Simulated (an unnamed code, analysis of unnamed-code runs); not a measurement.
# The substitutional impurity Mg_B in BP (F-43m) at charge −1, part 2 of 2

How does the lattice of BP (F-43m) respond to Mg_B at charge −1, and which states lie at the filling edge? The model is a cell of 64 host atoms with 1 B taken out and 1 Mg put in.

unnamed code; plane-wave PAW DFT, r2SCAN; relaxation and single points of a defect supercell at fixed charge in a uniform background.

So far: Starting point; Relaxing the atoms, r2SCAN.

## Step 3: Single point

Level of this step: plane-wave PAW DFT, r2SCAN; single point of a charged defect supercell on the structure relaxed with r2SCAN (unnamed code).

Defect states can disperse in a cell of this size, so the energy is taken again at a 2×2×2 shifted mesh, on the relaxed structure. This run also reports how far each state near the gap is spread.

The sampling is now a 2×2×2 shifted mesh.

Input file qm1.point/input.yaml:

```yaml
crystal:
  checkpoint: "../qm1.relax_smeared.run"
  host: checkpoint
total_charge: -1
basis:
  ecutwfc: 500
  xc_grid: 2
hamiltonian:
  xc: r2scan
kpoints:
  mp_grid: { grid: [2, 2, 2], shift: [0.5, 0.5, 0.5] }
scf:
  occupations: { method: fermi_dirac, width: 0.01 }
  max_iter: 60
output:
  forces: true
  eigenvalues: true
  charged_corrections:
    epsilon: 9.3
    static_epsilon: 9.45
    defect_position: [0.5, 0.5, 0.5]
  eigenstates: { localisation: true }
  populations: true
  band_densities: [{ bands: [v1, v1] }, { bands: [c1, c1] }]
  write_density: true
  write_potential: true
  volumetric_format: npy
  elf: true
checkpoint:
  read: "../qm1.relax_smeared.run"
  write: "../qm1.point.run"
  compress: false
  write_wavefunctions: false
  write_every: 100000
```

On the command line:

```sh
dft run input.yaml --threads 4 --pin off --max-ram 7536MiB --backend cpu --events-out ev --progress --plain --runs-dir out
```

Numbers of over 12 decimals in the logs are rounded to 6 here.

The log of the run:

```text
[...]
Warning: the atoms were moved onto the symmetric positions of the space group found under crystal.symmetry.tolerance 1.0e-5 (fractional; [...]
Warning: checkpoint.read: the run can stay near the saved state's solution: 53 site(s) moved relative to the saved geometry (max |Δs| = 6.126e-6 fractional); [...]
crystal.checkpoint: the structure is that of <dir>, a `relax` run, at its step 5: its result, under r2scan at a charge of -1 e; 64 atoms read, 0 with a starting moment; crystal.structure_sha256 for this input is
[...]
Crystal: 64 atoms, lattice volume = 746.836 Å³
Basis set: ecut = 500 eV, 18949 PW (Γ), exchange–correlation on 144×144×144 points (8 copies of the dense FFT grid, shifted against one another)
Bands: 196, of which v1, the nominal top of the filled ones, is band 132 counted from 1 (131 counted from 0)
Symmetry: 4 space group operations
[...]
k-points: 2 of 8 (time reversal used)
[...]
SCF iter   6: F=-31089.820958 eV  HF=-31089.820958 eV  |F-HF|=1.30e-8  |Δ(HF+E_count)|=   7.19e-7  Δρ=2.14e-6  dr2=3.91e-8  dr2_τ=3.83e-9  ethr=3.79e-11  ⟨swp⟩=20.0  Hψ=3219  notcnv=0
SCF 1 converged in 6 iterations: F = -31089.820958 eV  dr2 = 3.91e-8
[...]
SCF converged after 6 iterations
Free energy (F): -31089.820958 eV
[...]
Internal energy: -31089.820958 eV  (E = F + TS)
E sigma→0 (E₀):  -31089.820958 eV
Fermi energy:    10.312445 eV
[...]
--- Forces (eV/Å), atoms counted from 1 ---
  atom   1  B      0.00045421    -0.00000000     0.00000000
  atom   2  B      0.01020081     0.02546845    -0.02546845
  [... 5 atoms left out ...]
  atom   8  P      0.16083279     0.16041062    -0.16041062
  [... 22 atoms left out ...]
  atom  31  P      0.16083279    -0.16041062     0.16041062
  [... 10 atoms left out ...]
  atom  42  B     -0.02589737     0.00155366     0.00155366
  [... 1 atom left out ...]
  atom  44  B      0.00151188    -0.02552314     0.00160418
  [... 1 atom left out ...]
  atom  46  P     -0.15912595    -0.15956989    -0.15956989
  [... 4 atoms left out ...]
  atom  51  B      0.00151188    -0.00160418     0.02552314
  [... 1 atom left out ...]
  atom  53  P     -0.15912595     0.15956989     0.15956989
  [... 3 atoms left out ...]
  atom  57  Mg     0.00019225    -0.00000000     0.00000000
  [... 1 atom left out ...]
  atom  59  B      0.00151188     0.00160418    -0.02552314
  atom  60  B      0.00151188     0.02552314    -0.00160418
  [... 4 atoms left out ...]
  max |Σ_I F_I| component: 1.75e-3 eV/Å
--- Charged-cell corrections in eV (Makov–Payne, q = -1.000 e, ε = 9.300 of the electrons, 9.450 with the ions) ---
[...]
E_corr1          = +0.242104  (monopole, q²α_M/2εL)
  F Makov-Payne    = n/a  (the rows are of the electrons' constant alone; dft place-levels tells what screens the charge)
[...]
--- Band table (eV) ---
[...]
--- Löwdin populations: 64 sites ---
  site symbol       q [e]
     0      B      3.6950
     1      B      3.6955
  [... 5 atoms left out ...]
     7      P      4.8540
  [... 22 atoms left out ...]
    30      P      4.8540
  [... 10 atoms left out ...]
    41      B      3.7046
  [... 1 atom left out ...]
    43      B      3.7046
  [... 1 atom left out ...]
    45      P      4.8540
  [... 4 atoms left out ...]
    50      B      3.7046
  [... 1 atom left out ...]
    52      P      4.8540
  [... 3 atoms left out ...]
    56     Mg      8.5507
  [... 1 atom left out ...]
    58      B      3.7046
    59      B      3.7046
  [... 4 atoms left out ...]
  spilling = 0.008608 (of n_electrons = 264.000000)
--- Band densities, each state counted as filled ---
  window                                       electrons  max residual (eV)  cut levels
  bands: [v1, v1]                               2.000000             2.2e-9           2
  bands: [c1, c1]                               2.000000             2.6e-4           2
```

Elapsed: 37 s, on 4 threads of Arm Neoverse V1, shared host; peak memory 2.2 GiB; 2.4 min of CPU time.

Reading the cycles: dr2 is the Hartree energy of the density residual (eV), the measure of convergence; HF is the Harris–Foulkes estimate of the energy, which meets the free energy F at convergence.

Under r2SCAN at a 2×2×2 shifted mesh the largest force component on this structure is 0.16 eV/Å, so it isn't at rest in these settings.

States next to the filling edge at the first k-point, on the run's own zero (eigenstates.tsv). The participation number counts the atoms that a state is spread over, of 64; bands count from 0.

```
spin  band  energy (eV)  occupation  participation  largest share on  share
both   126        8.058        2.00           54.3                B9   0.03
both   127        8.535        2.00           50.0               P46   0.04
both   128        8.535        2.00           50.0               P31   0.05
both   129        8.689        2.00            7.7                P8   0.32
both   130        9.426        2.00           16.4               P46   0.15
both   131        9.426        2.00           16.4               P31   0.19
both   132       11.199        0.00           59.7                P7   0.02
both   133       11.199        0.00           59.7                B2   0.03
both   134       11.307        0.00           60.6               P64   0.03
both   135       11.764        0.00           60.9               P40   0.02
both   136       11.764        0.00           60.9               P63   0.02
```

Under r2SCAN at the first k-point of a 2×2×2 shifted mesh, the highest filled state is spread over 16 of 64 atoms, and the lowest empty one, 1.77 eV above it, is spread over 60 of 64 atoms.

Valence electrons by atom (Löwdin), nearest atoms first, with the excess over far atoms of the same element, which can also hold differences between inequivalent host sites (the log counts sites from 0):

```
atom  distance from the centre (Å)  electrons  excess
Mg57                          0.01      8.551       -
 P46                          2.27      4.854   0.617
 P53                          2.27      4.854   0.617
  P8                          2.27      4.854   0.617
 P31                          2.27      4.854   0.617
 B44                          3.27      3.705  -0.004
 B59                          3.27      3.705  -0.004
 B42                          3.27      3.705  -0.004
```

Smooth density of the highest filled band in the ac plane at fractional y = 0.500, through the centre, with atoms of B and Mg within 0.45 Å of it.

Values in units of 1e-2 Å⁻³, 13 rows by 16 columns, each cell a mean:
```
1.3 0.7 0.2 0.1 0.0 0.0 0.0 0.1 0.0 0.1 0.0 0.0 0.1 0.1 0.5 1.2
0.4 0.2 0.5 0.6 0.2 0.1 0.1 0.0 0.0 0.1 0.1 0.1 0.5 0.7 0.3 0.3
0.0 0.2 0.9 1.4 0.4 0.2 0.1 0.0 0.0 0.0 0.2 0.3 1.1 1.2 0.4 0.1
0.0 0.1 0.2 0.4 0.7 0.3 0.2 0.2 0.2 0.2 0.2 0.7 0.5 0.3 0.1 0.0
0.0 0.1 0.1 0.2 0.2 0.4 1.1 0.9 0.8 1.1 0.7 0.2 0.2 0.1 0.1 0.0
0.1 0.1 0.0 0.0 0.1 0.7 1.3 0.8 0.7 1.2 1.0 0.3 0.0 0.0 0.1 0.1
0.1 0.0 0.0 0.0 0.2 0.6 0.8 1.0 1.4 0.7 0.8 0.3 0.0 0.0 0.0 0.0
0.1 0.1 0.1 0.0 0.1 0.8 1.5 1.0 0.7 1.4 1.1 0.2 0.0 0.1 0.1 0.1
0.0 0.1 0.1 0.2 0.3 0.3 0.8 0.7 0.6 0.8 0.4 0.3 0.3 0.2 0.1 0.0
0.0 0.1 0.4 0.6 0.7 0.3 0.1 0.1 0.1 0.1 0.2 0.7 0.5 0.5 0.2 0.0
0.1 0.2 0.9 1.4 0.4 0.2 0.1 0.0 0.0 0.1 0.2 0.2 1.1 1.2 0.4 0.1
0.6 0.3 0.4 0.4 0.2 0.1 0.1 0.0 0.0 0.1 0.1 0.1 0.3 0.4 0.3 0.5
1.2 0.9 0.2 0.0 0.0 0.0 0.0 0.1 0.1 0.1 0.0 0.0 0.0 0.1 0.6 1.3
```
Columns run along a (9.1 Å), rows up along c (9.1 Å). Atoms in or near the plane, at fractional coordinates: B at (0.00, 0.00), B at (0.24, 0.24), B at (0.00, 0.50), B at (0.24, 0.75), B at (0.50, 0.00), B at (0.75, 0.24), Mg at (0.50, 0.50), B at (0.75, 0.75).

Smooth density of the lowest empty band in the ac plane at fractional y = 0.500, through the centre, with atoms of B and Mg within 0.45 Å of it.

Ten steps, logarithmic in the rise over the least value, from '0' (0.15 × 1e-3 Å⁻³) to '9' (5.67 × 1e-3 Å⁻³), each cell a mean:
```
7789999998656557899999887
8778999987677767889998778
9876788877788887778886679
9986689866899987678976789
9998899877899988789998899
9998998887889987788899899
9988898877788887788898899
9987778766777776678876789
8876677765666665567776778
6677888765444445677888766
4678998876421135678999865
3789998876411035778999876
4688998876410035678999875
5678888776433335678888765
7777777765555555667777777
8886677766677766667766788
9987888876778877778887899
9998998887888887788898899
9998999877899988789998899
9987799867899997679987899
9975688866889987678876689
8877899887778877788987778
7778999987667667899999877
5789999998643457899999987
```
Columns run along a (9.1 Å), rows up along c (9.1 Å). Atoms in or near the plane, at fractional coordinates: B at (0.00, 0.00), B at (0.24, 0.24), B at (0.00, 0.50), B at (0.24, 0.75), B at (0.50, 0.00), B at (0.75, 0.24), Mg at (0.50, 0.50), B at (0.75, 0.75).

ELF in the ac plane at fractional y = 0.500, through the centre, with atoms of B and Mg within 0.45 Å of it. It is the smooth field of the valence electrons, not physical close to the nuclei.

Values, 13 rows by 16 columns, each cell a mean:
```
0.39 0.67 0.38 0.13 0.09 0.27 0.64 0.52 0.38 0.68 0.39 0.12 0.10 0.27 0.63 0.52
0.46 0.55 0.61 0.57 0.49 0.58 0.58 0.51 0.47 0.57 0.58 0.53 0.52 0.63 0.57 0.50
0.07 0.30 0.68 0.46 0.36 0.67 0.39 0.11 0.07 0.26 0.62 0.49 0.33 0.69 0.45 0.11
0.05 0.24 0.61 0.38 0.28 0.57 0.29 0.08 0.06 0.20 0.52 0.41 0.26 0.62 0.38 0.08
0.36 0.49 0.62 0.60 0.48 0.56 0.58 0.27 0.17 0.53 0.59 0.50 0.54 0.64 0.53 0.40
0.50 0.71 0.44 0.17 0.12 0.35 0.35 0.20 0.24 0.25 0.44 0.17 0.13 0.33 0.65 0.60
0.14 0.59 0.33 0.06 0.04 0.15 0.11 0.34 0.33 0.16 0.17 0.07 0.04 0.20 0.58 0.31
0.58 0.69 0.49 0.27 0.20 0.44 0.50 0.18 0.16 0.37 0.53 0.24 0.22 0.41 0.65 0.65
0.22 0.40 0.65 0.64 0.54 0.59 0.50 0.25 0.16 0.44 0.57 0.56 0.58 0.70 0.49 0.27
0.03 0.22 0.59 0.27 0.18 0.56 0.28 0.06 0.04 0.17 0.52 0.33 0.13 0.58 0.36 0.06
0.14 0.36 0.71 0.60 0.50 0.70 0.44 0.18 0.14 0.33 0.66 0.60 0.49 0.74 0.49 0.18
0.56 0.63 0.54 0.44 0.36 0.48 0.62 0.61 0.56 0.66 0.53 0.40 0.38 0.51 0.60 0.60
0.24 0.63 0.35 0.08 0.05 0.22 0.60 0.38 0.23 0.63 0.35 0.07 0.05 0.22 0.59 0.38
```
Columns run along a (9.1 Å), rows up along c (9.1 Å). Atoms in or near the plane, at fractional coordinates: B at (0.00, 0.00), B at (0.24, 0.24), B at (0.00, 0.50), B at (0.24, 0.75), B at (0.50, 0.00), B at (0.75, 0.24), Mg at (0.50, 0.50), B at (0.75, 0.75).

From the caveats of place-levels on the r2SCAN run of this state at a 2×2×2 shifted mesh, each cut to its opening words:

- charge −1: it parts from the run at its places by a charge that spreads by about 2.3 Å along one vector (1.6 Å or more is wide), by its potential at epsilon 9.3, taken [...]
- charge −1: its alignment with the host at atomic sites is doubtful: the mean over the far sites moves by -0.1529 eV from their farther parts to their nearer, more than [...]

## Step 4: What came out

| Item | Value |
| --- | --- |
| charge | −1 |
| total moment | none, the run has no spin polarisation |
| energy gained in the first finished relaxation of this state as set up | 5.80 eV, from the randomly displaced start |
| largest displacement from the ideal sites | 0.31 Å |
| neighbours of Mg57 | P 2.27, P 2.27, P 2.27, P 2.27, B 3.27, B 3.27, B 3.27, B 3.27, B 3.27, B 3.27, B 3.27, B 3.27, B 3.27, B 3.27 Å |
| move of Mg57 off its site | 0.00 Å |
| highest filled state at the first k-point | spread over 16 of 64 atoms |
| lowest empty state at the first k-point | 1.77 eV above it, spread over 60 of 64 atoms |

In words: At charge −1 the cell relaxes by 5.80 eV from its start (a figure that depends in part on that start) in its first finished relaxation; after the last one (r2SCAN) atoms stand up to 0.31 Å from the ideal sites; at the first k-point the highest filled state is spread over 16 of 64 atoms and the lowest empty one lies 1.77 eV above it. place-levels (r2SCAN) holds charge −1 at 0 μB, and puts (0/−1) at 0.26 eV above the valence top, with a gap of 1.41 eV. The energy fell by 5.796 eV from the randomly displaced start; against the sites as typed, P8 ends farthest off, by 0.31 Å, once the mean shift is taken out. Against a neutral run at the same places, place-levels reads the difference in charge as wide (2.31 Å where it is widest against the cell, wide from 1.57 Å); the carrier so read can be that of either run. Keep in mind: r2SCAN makes the gap too small and tends to spread out bound carriers; force components of up to 0.16 eV/Å remain in a run at the final settings.

[Logs are printed without paths, hosts, clocks, repeated set-up lines and the standing remarks that a program may print on its own settings, such as how far it seeks lower states.]

[Hosts, paths, dates, database ids (printed as entryN), source tags and the programs' standing remarks are cut or masked in the printed files.]

[A defect's name tells the site on which it was built; relaxed atoms can leave that site.]

[For some hosts the program warned that the k-mesh of the response run may be too coarse for force constants and the static dielectric constant; such warnings are not shown here.]
